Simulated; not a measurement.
# LiF (Fm-3m): F_i (8-fold void), q = −1, part 2 of 2

Wanted: the geometry of F_i (8-fold void) at charge −1 in LiF (Fm-3m), and the states that it brings. We take a cell of 54 host atoms with 1 F put in.

Plane-wave PAW DFT, PBEsol and HSE06; relaxation and single points of a defect supercell at fixed charge in a uniform background.

So far: Set-up; Relaxation, PBEsol.

### Step 3. Relaxing the atoms, HSE06

Level of this step: plane-wave PAW DFT, HSE06; relaxation of all atoms of a supercell at fixed charge in a uniform background; PAW set soft_1.

A change of functional changes the forces, most of all where a carrier localises, so the structure is relaxed again under HSE06.

The sampling is now the zone centre alone.

The input, qm1.hrelax/input.yaml:

```yaml
crystal:
  checkpoint: "../qm1.relax.run"
  host: checkpoint
total_charge: -1
basis:
  ecutwfc: 420
  xc_grid: 2
hamiltonian:
  xc: hse06
  pseudopotentials: { kind: paw, paw: { folder: soft_1 } }
kpoints:
  mp_grid: { grid: [1, 1, 1] }
scf:
  occupations: { method: fixed }
  max_iter: 60
output:
  forces: true
  charged_corrections:
    epsilon: 2.09
    static_epsilon: 9.46
    defect_position: [0.083333, 0.75, 0.75]
relax:
  f_tol: 0.03
  max_steps: 40
  escape_saddle: false
checkpoint:
  read: "../qm1.relax.run"
  write: "../qm1.hrelax.run"
  compress: false
  write_wavefunctions: true
  write_every: 100000
```

The run is started by

```console
dft run input.yaml --threads 4 --pin off --max-ram 14131MiB --backend cpu --events-out ev --progress --plain --runs-dir out
```

Numbers of over 12 decimals in the logs are rounded to 6 here.

Output:

```text
[...]
Warning: checkpoint.read: hamiltonian.xc differs: saved pbesol, current hse06; the SCF iterates under this deck's functional from the saved state
crystal.checkpoint: the structure is that of <dir>, a `relax` run, at its step 6: its result, under pbesol at a charge of -1 e; 55 atoms read, 0 with a starting moment; this deck's functional is hse06; crystal.structure_sha256 for this input is
exact exchange: scf.exx.singularity resolves to wigner_seitz, which cuts the screened interaction at the faces of the exchange supercell's Wigner-Seitz cell, so that each pair interacts once, at the shortest of its separations (the periodic images that this [...]
[...]
davidson cushion auto → on  (no smearing: the cushion is to keep the highest requested band from converging to the state above it; pin scf.eigensolver.cushion to override)
Crystal: 55 atoms, lattice volume = 434.138 Å³
Basis set: ecut = 420 eV, 8441 PW (Γ), exchange–correlation on 120×120×120 points (8 copies of the dense FFT grid, shifted against one another)
Bands: 194, of which v1, the nominal top of the filled ones, is band 139 counted from 1 (138 counted from 0)
Symmetry: 1 space group operations
[...]
k-points: 1
[...]
iter 1 solved again at ethr=2.22e-4 eV; its pass at ethr=1.00e-1 eV (dr2=6.18e-1 eV) is discarded
[...]
SCF iter   7: F=-28235.807069 eV  HF=-28235.807069 eV  |F-HF|=5.77e-8  |Δ(HF+E_count)|=   3.79e-7  Δρ=6.08e-6  dr2=9.27e-8  ethr=1.11e-10  ⟨swp⟩=5.0  Hψ=615  notcnv=0
SCF 1 converged in 7 iterations: F = -28235.807069 eV  dr2 = 9.27e-8
[...]
Exchange kernel: α = 0.2500, screened, ω = 0.2079 Å⁻¹, Wigner–Seitz truncation, v(0) = 756.1773 eV·Å³, q-mesh 1×1×1, nearest image of the exchange supercell L = 8.50 Å, pair-density grid 36×36×36, without the augmentation charges, whose exchange is taken in [...]
Frozen-core exchange: fock
[...]
SCF iter   7: F=-28234.725758 eV  HF=-28234.725812 eV  |F-HF|=5.45e-5  |Δ(HF+E_count)|=   6.63e-5  Δρ=2.32e-5  dr2=4.67e-6  ethr=4.25e-9  ⟨swp⟩=4.0  Hψ=704  notcnv=0
SCF 2 stopped early in 7 iterations: F = -28234.725758 eV  dr2 = 4.67e-6
  Residual-converged pass: ⟨swp⟩=3.0  Hψ=378  notcnv=0  max |occ|·‖R‖ = 6.5e-6 eV (tolerance 6.7e-6 eV)  dr2=4.67e-6  dr2_onsite=1.17e-7  max |Δocc| = 0.0e0
hybrid outer 1: dexx = +6.528e-2 eV, tail = 1.22e-4 eV
SCF iter   1: F=—  HF=-28234.727621 eV  |F-HF|=—  |Δ(HF+E_count)|=         —  Δρ=5.24e-5  dr2=7.98e-6  ethr=2.19e-7  ⟨swp⟩=4.0  Hψ=513  notcnv=0
[...]
SCF iter   4: F=-28234.727621 eV  HF=-28234.727621 eV  |F-HF|=6.55e-10  |Δ(HF+E_count)|=   1.26e-8  Δρ=1.01e-6  dr2=1.76e-9  ethr=3.64e-11  ⟨swp⟩=3.0  Hψ=564  notcnv=0
SCF 3 converged in 4 iterations: F = -28234.727621 eV  dr2 = 1.76e-9
[...]
hybrid outer 2: dexx = +1.269e-6 eV, tail = 3.40e-8 eV, Δε = 5.26e-4 eV (about 9.10e-6 eV left of the loop's levels), ΔF = 1.25e-3 eV/Å (tail 1.90e-4)
relax step   1: F+E_penalty+E_count = -28234.72762099 eV  Δ(F+E_penalty+E_count) = +0.000e0 eV  max|allowed force component| = 4.302e-2 eV/Å  Δτ_max = 0.0000 Å  (18 SCF iters, accepted)
[...]
SCF iter   6: F=-28234.728657 eV  HF=-28234.728657 eV  |F-HF|=1.09e-8  |Δ(HF+E_count)|=   2.63e-7  Δρ=8.98e-6  dr2=2.68e-7  ethr=1.04e-9  ⟨swp⟩=4.0  Hψ=500  notcnv=0
SCF 4 stopped early in 6 iterations: F = -28234.728657 eV  dr2 = 2.68e-7
[...]
hybrid outer 1: dexx = +3.041e-3 eV, tail = 4.40e-6 eV
SCF iter   1: F=—  HF=-28234.728555 eV  |F-HF|=—  |Δ(HF+E_count)|=         —  Δρ=9.73e-6  dr2=4.13e-7  ethr=7.91e-9  ⟨swp⟩=4.0  Hψ=463  notcnv=0
SCF iter   2: F=-28234.728555 eV  HF=-28234.728555 eV  |F-HF|=3.09e-9  |Δ(HF+E_count)|=   1.43e-7  Δρ=3.09e-6  dr2=2.08e-8  ethr=1.35e-10  ⟨swp⟩=5.0  Hψ=571  notcnv=0
SCF 5 converged in 2 iterations: F = -28234.728555 eV  dr2 = 2.08e-8
[...]
relax step   2: F+E_penalty+E_count = -28234.72855492 eV  Δ(F+E_penalty+E_count) = -9.339e-4 eV  max|allowed force component| = 2.668e-2 eV/Å  Δτ_max = 0.0028 Å  (8 SCF iters, accepted)
hybrid SCF converged: 2 outer / 8 inner (+0 warm-up), last move |dexx| = 6.92e-8 eV, tail = 4.36e-8 eV
Stability not checked: this state was not tested for a lower state beside it, because the functional holds exact exchange (a hybrid, or Hartree-Fock), whose exchange loop this test does not read (fock_operator; see scf.lower_state_search)
Free energy (F): -28234.728555 eV
[...]
Internal energy: -28234.728555 eV  (E = F + TS)
E sigma→0 (E₀):  -28234.728555 eV
Fermi energy:    1.292705 eV
[...]
--- Forces (eV/Å), atoms counted from 1 ---
  atom   1  Li    -0.01685122     0.00900851     0.01058667
  atom   2  F      0.00462227     0.00226483     0.00287688
  [... 2 atoms left out ...]
  atom   5  Li    -0.00464268     0.01079306    -0.00352752
  [... 4 atoms left out ...]
  atom  10  F      0.00243233    -0.00571475    -0.00345078
  [... 1 atom left out ...]
  atom  12  F     -0.02111128     0.00983565    -0.01940500
  atom  13  Li     0.00065648    -0.00904297     0.00851472
  [... 2 atoms left out ...]
  atom  16  F     -0.01351291    -0.01343755     0.01806510
  atom  17  Li     0.00385781     0.01317534     0.00645544
  atom  18  F      0.01474649     0.00779114     0.00889907
  [... 16 atoms left out ...]
  atom  35  Li     0.00454781    -0.00760302    -0.00193013
  [... 18 atoms left out ...]
  atom  54  F      0.01865296    -0.01016322    -0.01494205
  atom  55  F     -0.00703834     0.00048648    -0.00366295
  max |Σ_I F_I| component: 2.28e-4 eV/Å
--- Charged-cell corrections in eV (Makov–Payne, q = -1.000 e, ε = 9.460) ---
[...]
E_corr1          = +0.290309  (monopole, q²α_M/2εL)
[...]
--- Band table (eV) ---
[...]
guard bands above this table: 18 of the run's 194 bands. The solve was not asked for them (output.publish_guard_bands: true or output.eigenvalues: true publishes all)
--- Relaxed structure (2 steps of the walk, 2 accepted, 0 SCFs on fresh bases) ---
  F+E_penalty+E_count = -28234.72855492 eV   max|allowed force component| = 2.668e-2 eV/Å
  atoms:
    - { symbol: Li, position: [0.003293, 0.001072, 0.001746] }
    - { symbol: F, position: [0.164094, 0.169257, 0.170094] }
    [... 2 atoms left out ...]
    - { symbol: Li, position: [-0.002124, 0.003807, 0.665922] }
    [... 4 atoms left out ...]
    - { symbol: F, position: [0.166552, 0.499736, 0.500433] }
    [... 1 atom left out ...]
    - { symbol: F, position: [0.188881, 0.434990, 0.857540] }
    - { symbol: Li, position: [0.001324, 0.663662, 0.003179] }
    [... 2 atoms left out ...]
    - { symbol: F, position: [0.187930, 0.855652, 0.434467] }
    - { symbol: Li, position: [-0.002640, 0.669561, 0.665747] }
    - { symbol: F, position: [0.190148, 0.855013, 0.856326] }
    [... 16 atoms left out ...]
    - { symbol: Li, position: [0.334639, 0.666087, 0.668597] }
    [... 18 atoms left out ...]
    - { symbol: F, position: [0.766085, 0.856304, 0.854943] }
    - { symbol: F, position: [0.082286, 0.751833, 0.751018] }
```

It took 48 s on 4 threads of Arm Neoverse V1, shared host; peak memory 0.96 GiB.

Hardly anything moved in the relaxation; the energy changed by under 0.2 meV an atom.

The largest force component ends at 0.0267 eV/Å, within the tolerance of 0.03 eV/Å. The energy fell by 0.00 eV.

Neighbours of F55 at the end:

| atom | distance (Å) |
| --- | --- |
| Li5 | 1.749 |
| Li13 | 1.750 |
| Li35 | 1.751 |
| Li17 | 1.752 |
| F54 | 2.194 |
| F18 | 2.195 |
| F16 | 2.197 |
| F12 | 2.199 |

### Step 4. Single point

This run also reports how far each state near the gap is spread.

The input, qm1.hyb/input.yaml:

```yaml
crystal:
  checkpoint: "../qm1.hrelax.run"
  host: checkpoint
total_charge: -1
basis:
  ecutwfc: 420
  xc_grid: 2
hamiltonian:
  xc: hse06
  pseudopotentials: { kind: paw, paw: { folder: soft_1 } }
kpoints:
  mp_grid: { grid: [1, 1, 1] }
scf:
  occupations: { method: fermi_dirac, width: 0.01 }
  max_iter: 60
output:
  forces: true
  charged_corrections:
    epsilon: 2.09
    static_epsilon: 9.46
    defect_position: [0.083333, 0.75, 0.75]
  eigenvalues: true
  eigenstates: { localisation: true }
  populations: true
checkpoint:
  read: "../qm1.hrelax.run"
  write: "../qm1.hyb.run"
  compress: false
  write_wavefunctions: false
  write_every: 100000
```

Output:

```text
[...]
Warning: checkpoint.read: where the exact-exchange loop starts from the saved orbitals it accepts no state on its first cycle, because this run fills its levels by another recipe than the state's run did (scf.occupations, or the total moment that [...]
[...]
Crystal: 55 atoms, lattice volume = 434.138 Å³
Basis set: ecut = 420 eV, 8441 PW (Γ), exchange–correlation on 120×120×120 points (8 copies of the dense FFT grid, shifted against one another)
Bands: 194, of which v1, the nominal top of the filled ones, is band 139 counted from 1 (138 counted from 0)
Symmetry: 1 space group operations
[...]
k-points: 1
[...]
Stability of the state it starts from, as read at its close in the unpolarized treatment: not read, because the functional holds exact exchange (a hybrid, or Hartree-Fock), whose exchange loop this test does not read (fock_operator)
[...]
Frozen-core exchange: fock
[...]
atom  35  Li     0.00454200    -0.00760278    -0.00193322
  [... 18 atoms left out ...]
  atom  54  F      0.01779481    -0.00967167    -0.01419668
  atom  55  F     -0.00693268     0.00028746    -0.00368489
  max |Σ_I F_I| component: 2.97e-5 eV/Å
--- Charged-cell corrections in eV (Makov–Payne, q = -1.000 e, ε = 2.090 of the electrons, 9.460 with the ions) ---
[...]
E_corr1          = +1.314032  (monopole, q²α_M/2εL)
  F Makov-Payne    = n/a  (the rows are of the electrons' constant alone; dft place-levels tells what screens the charge)
[...]
--- Band table (eV) ---
[...]
--- Löwdin populations: 55 sites ---
  site symbol       q [e]
     0     Li      2.2114
     1      F      7.7472
  [... 2 atoms left out ...]
     4     Li      2.2063
  [... 4 atoms left out ...]
     9      F      7.7440
  [... 1 atom left out ...]
    11      F      7.7567
    12     Li      2.2063
  [... 2 atoms left out ...]
    15      F      7.7569
    16     Li      2.2064
    17      F      7.7571
  [... 16 atoms left out ...]
    34     Li      2.2064
  [... 18 atoms left out ...]
    53      F      7.7571
    54      F      7.7734
  spilling = 0.004982 (of n_electrons = 278.000000)
[key lines of the parts left out:]
Free energy (F): -28234.728555 eV
Fermi energy:    6.188875 eV
```

It took 28 s on 4 threads; peak memory 0.97 GiB; 99 s of CPU time.

The column dr2 measures how far the density is from self-consistency, as an energy; F and HF (Harris–Foulkes) agree once it is small.

From eigenstates.tsv, first k-point; energies on the run's zero. The participation number counts the atoms that a state is spread over, of 55; bands count from 0.

| spin | band | energy (eV) | occupation | participation | largest share on | share |
| --- | --- | --- | --- | --- | --- | --- |
| both | 133 | -0.083 | 2.00 | 8.6 | F18 | 0.20 |
| both | 134 | -0.079 | 2.00 | 7.3 | F54 | 0.20 |
| both | 135 | -0.061 | 2.00 | 7.0 | F18 | 0.23 |
| both | 136 | 1.247 | 2.00 | 3.6 | F55 | 0.38 |
| both | 137 | 1.270 | 2.00 | 3.8 | F55 | 0.38 |
| both | 138 | 1.293 | 2.00 | 3.9 | F55 | 0.38 |
| both | 139 | 11.084 | 0.00 | 50.4 | F46 | 0.03 |
| both | 140 | 12.540 | 0.00 | 39.2 | F42 | 0.05 |
| both | 141 | 12.542 | 0.00 | 39.5 | F44 | 0.05 |
| both | 142 | 12.548 | 0.00 | 38.4 | F52 | 0.05 |
| both | 143 | 12.575 | 0.00 | 43.6 | F46 | 0.06 |

Under HSE06 at the zone centre alone, the highest filled state is spread over 4 of 55 atoms, and the lowest empty one, 9.79 eV above it, is spread over 50 of 55 atoms.

Löwdin populations of the atoms near the centre, and their excess over far atoms of the same element, which can also hold differences between inequivalent host sites (the log counts sites from 0):

| atom | distance from the centre (Å) | electrons | excess |
| --- | --- | --- | --- |
| F55 | 0.02 | 7.773 | 0.028 |
| Li17 | 1.74 | 2.206 | -0.005 |
| Li35 | 1.74 | 2.206 | -0.005 |
| Li13 | 1.76 | 2.206 | -0.005 |
| Li5 | 1.76 | 2.206 | -0.005 |
| F12 | 2.19 | 7.757 | 0.011 |
| F16 | 2.19 | 7.757 | 0.011 |
| F54 | 2.20 | 7.757 | 0.011 |

### Step 5. Single point

The energy is taken again at one point at (¼, ¼, ¼), on the same structure.

The sampling is now one point at (¼, ¼, ¼).

qm1.hybq/input.yaml, as its differences from qm1.hyb/input.yaml of step 4:

```diff
@@ -11,3 +11,3 @@
 kpoints:
-  mp_grid: { grid: [1, 1, 1] }
+  mp_grid: { grid: [1, 1, 1], shift: [0.25, 0.25, 0.25] }
 scf:
@@ -22,7 +22,5 @@
   eigenvalues: true
-  eigenstates: { localisation: true }
-  populations: true
 checkpoint:
   read: "../qm1.hrelax.run"
-  write: "../qm1.hyb.run"
+  write: "../qm1.hybq.run"
   compress: false
```

Output:

```text
[...]
Warning: kpoints.mp_grid.shift: disabling space-group detection — at a shift other than 0 and half a step a hybrid functional's run that is held to the crystal's symmetry can end above its lowest state, and by default nothing tells of it, so the full k-mesh [...]
[...]
Crystal: 55 atoms, lattice volume = 434.138 Å³
Basis set: ecut = 420 eV, 8441 PW (Γ), exchange–correlation on 120×120×120 points (8 copies of the dense FFT grid, shifted against one another)
Bands: 194, of which v1, the nominal top of the filled ones, is band 139 counted from 1 (138 counted from 0)
Symmetry: 1 space group operations
k-points: 1
[...]
SCF iter   3: F=-28236.049792 eV  HF=-28236.049838 eV  |F-HF|=4.55e-5  |Δ(HF+E_count)|=   6.22e-3  Δρ=5.03e-4  dr2=9.32e-4  ethr=3.27e-7  ⟨swp⟩=2.0  Hψ=873  notcnv=0
SCF 1 stopped early in 3 iterations: F = -28236.049792 eV  dr2 = 9.32e-4
[...]
Frozen-core exchange: fock
[...]
Internal energy: -28234.932869 eV  (E = F + TS)
E sigma→0 (E₀):  -28234.932869 eV
Fermi energy:    6.296326 eV
[...]
--- Forces (eV/Å), atoms counted from 1 ---
  atom   1  Li    -0.01715397     0.00858972     0.01025177
  atom   2  F     -0.00027239     0.00149975     0.00222688
  [... 2 atoms left out ...]
  atom   5  Li    -0.00706949     0.01182036    -0.00586947
  [... 4 atoms left out ...]
  atom  10  F      0.00058850    -0.00545773    -0.00306654
  [... 1 atom left out ...]
  atom  12  F     -0.00771829    -0.00314204    -0.00588185
  atom  13  Li    -0.00164181    -0.01150327     0.00946996
  [... 2 atoms left out ...]
  atom  16  F     -0.00051175    -0.00025948     0.00456950
  atom  17  Li     0.00328510     0.01277490     0.00592076
  atom  18  F      0.01787458     0.01115074     0.01224799
  [... 16 atoms left out ...]
  atom  35  Li     0.00534571    -0.00995405    -0.00424606
  [... 18 atoms left out ...]
  atom  54  F      0.00508395     0.00300375    -0.00192933
  atom  55  F     -0.01292883    -0.00588230    -0.00983289
  max |Σ_I F_I| component: 7.04e-5 eV/Å
[...]
E_corr1          = +1.314032  (monopole, q²α_M/2εL)
[...]
--- Band table (eV) ---
[...]
[key lines of the parts left out:]
Free energy (F): -28234.932869 eV
```

Elapsed: 65 s, on 4 threads; peak memory 1.1 GiB.

Under HSE06 at one point at (¼, ¼, ¼) the largest force component on this structure is 0.02 eV/Å. Filled and empty levels lie 9.98 eV apart.

From the caveats of place-levels on the HSE06 run of this state at one point at (¼, ¼, ¼), each cut to its opening words:

- charge −1: how wide its charge is, is not read beside other atoms or cores, and a band state would take no correction
- charge −1: its alignment with the host at atomic sites is doubtful: the mean over the far sites moves by +0.2411 eV from their farther parts to their nearer, more than [...]

### Step 6. Results

| Property | Result |
| --- | --- |
| charge | −1 |
| total moment | none, the run has no spin polarisation |
| energy gained in the first finished relaxation of this state as set up | 8.14 eV, from the start as set up |
| largest displacement from the places given at the start (HSE06) | 0.47 Å, counted against the far atoms |
| neighbours of F55 (HSE06) | Li 1.75, Li 1.75, Li 1.75, Li 1.75, F 2.19, F 2.20, F 2.20, F 2.20 Å |
| correction by place-levels, image charge and alignment (HSE06) | 0.20 eV |
| highest filled state at the first k-point | spread over 4 of 55 atoms |
| lowest empty state at the first k-point | 9.79 eV above it, spread over 50 of 55 atoms |

**Reading.** At charge −1 the cell relaxes by 8.14 eV from its start (a figure that depends in part on that start) in its first finished relaxation; after the last one (HSE06) atoms stand up to 0.47 Å from the places given at the start; at the first k-point the highest filled state is spread over 4 of 55 atoms and the lowest empty one lies 9.79 eV above it. place-levels (HSE06) holds charge −1 at 0 μB, and puts (0/−1) at 3.83 eV above the valence top, with a gap of 11.55 eV. The energy fell by 8.140 eV from the randomly displaced start; against the sites as typed, F18 ends farthest off, by 0.46 Å, once the mean shift is taken out. Keep in mind: one k-point off the zone centre stands for the whole zone; the images are only 8.5 Å apart.

[Logs are printed without paths, hosts, clocks, repeated set-up lines and the standing remarks that a program may print on its own settings, such as how far it seeks lower states.]

[Hosts, paths, dates, database ids (printed as entryN), source tags and the programs' standing remarks are cut or masked in the printed files.]

[A defect's name tells the site on which it was built; relaxed atoms can leave that site.]

[For some hosts the program warned that the k-mesh of the response run may be too coarse for force constants and the static dielectric constant; such warnings are not shown here.]
